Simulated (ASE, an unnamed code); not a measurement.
**What do other settings change for CsCl-type MgTl, displaced supercell (54 atoms)?**

The cell holds 54 atoms: 27 Mg and 27 Tl. Cell: a = 10.884 Å, b = 10.884 Å, c = 10.884 Å, α = 90.0°, β = 90.0°, γ = 90.0°. It derives from MgTl (CsCl-type), repeated 3×3×3. CsCl-type MgTl (a = 3.628 Å), 3 x 3 x 3 conventional cells; every coordinate displaced by a Gaussian of 0.05 Å.

Geometry: as built.

Reference run: Kohn-Sham DFT, PBE, PAW (set soft_2), plane waves (unnamed code), cutoff 420 eV, k-mesh 2×2×2, fermi-dirac smearing of 0.1 eV.

- r.m.s. force component: 0.1427 eV/Å
- pressure: 2.467 GPa
- spacing of highest filled and lowest empty level: 0.0065 eV
- SCF cycles: 7
- time: 52 s on 8 threads of AMD EPYC 7R13 (Zen 3), shared host

Variants, in no order:
A. cutoff 200 eV
B. rPW86 exchange with PBE correlation+rVV10
C. cutoff 350 eV
D. support functions high

The database entry behind the starting cell differs from later determinations by our own check (0.1 to 0.3 % short, probably kX units), so it need not match the best structure at ambient conditions.

**Question.** Rank the variants by how far their forces lie from the reference's, least first.

D, C, B, A.

```tsv
variant	Δ force, r.m.s. (meV/Å)	share of r.m.s. force (%)
D. support functions high	0.056	0.0391
C. cutoff 350 eV	0.155	0.108
B. rPW86 exchange with PBE correlation+rVV10	7.98	5.59
A. cutoff 200 eV	26.8	18.8
```

The electron count is odd and the run has no spin polarisation.

[Logs are printed without paths, hosts, clocks, repeated set-up lines and the standing remarks that a program may print on its own settings, such as how far it seeks lower states.]

[Hosts, paths, dates, database ids (printed as entryN), source tags and the programs' standing remarks are cut or masked in the printed files.]
